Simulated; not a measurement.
# Calculated records

### CsPbCl3 (Pm-3m): lattice thermal conductivity

It takes space group Pm-3m (No. 221, cubic). Conventional cell: a = 5.863 Å, b = 5.863 Å, c = 5.863 Å, α = 90.00°, β = 90.00°, γ = 90.00°. Cs has 12 Cl at 4.15 Å nearest. Pb has 6 Cl at 2.93 Å nearest. Nearest to Cl lie 2 Pb at 2.93 Å and 4 Cs at 4.15 Å. Farther neighbours and most contacts between anions are not listed.

```yaml
method: DFT RPBE, scalar-relativistic, plane waves, PAW
program: unnamed code
settings_of_one_run: cutoff 420 eV, 4×4×4 k-mesh, fixed occupations
cost: 6 runs, 2.5 min in all on 4 threads of Arm Neoverse V1, shared host (the runs of this entry)
notes: The log warns that the k-mesh is coarse for the response calculation and asks for a check on a denser one.
lowest_frequency_at_the_solved_wavevectors: -36.3 cm⁻¹
conductivity: not obtained
```

No conductivity was obtained: the harmonic spectrum has imaginary modes, so lifetimes built on it are undefined. A phase that is stabilised by thermal motion needs phonons at temperature first. The softest solved mode is 36i cm⁻¹ at q = (-0.5, -0.5, -0.5), and 2 of 4 solved wavevectors carry a mode beyond 8i cm⁻¹.

[Logs are printed without paths, hosts, clocks, repeated set-up lines and the standing remarks that a program may print on its own settings, such as how far it seeks lower states.]

[Hosts, paths, dates, database ids (printed as entryN), source tags and the programs' standing remarks are cut or masked in the printed files.]

[A step with changed settings may run another functional than the one named; its input shows which.]
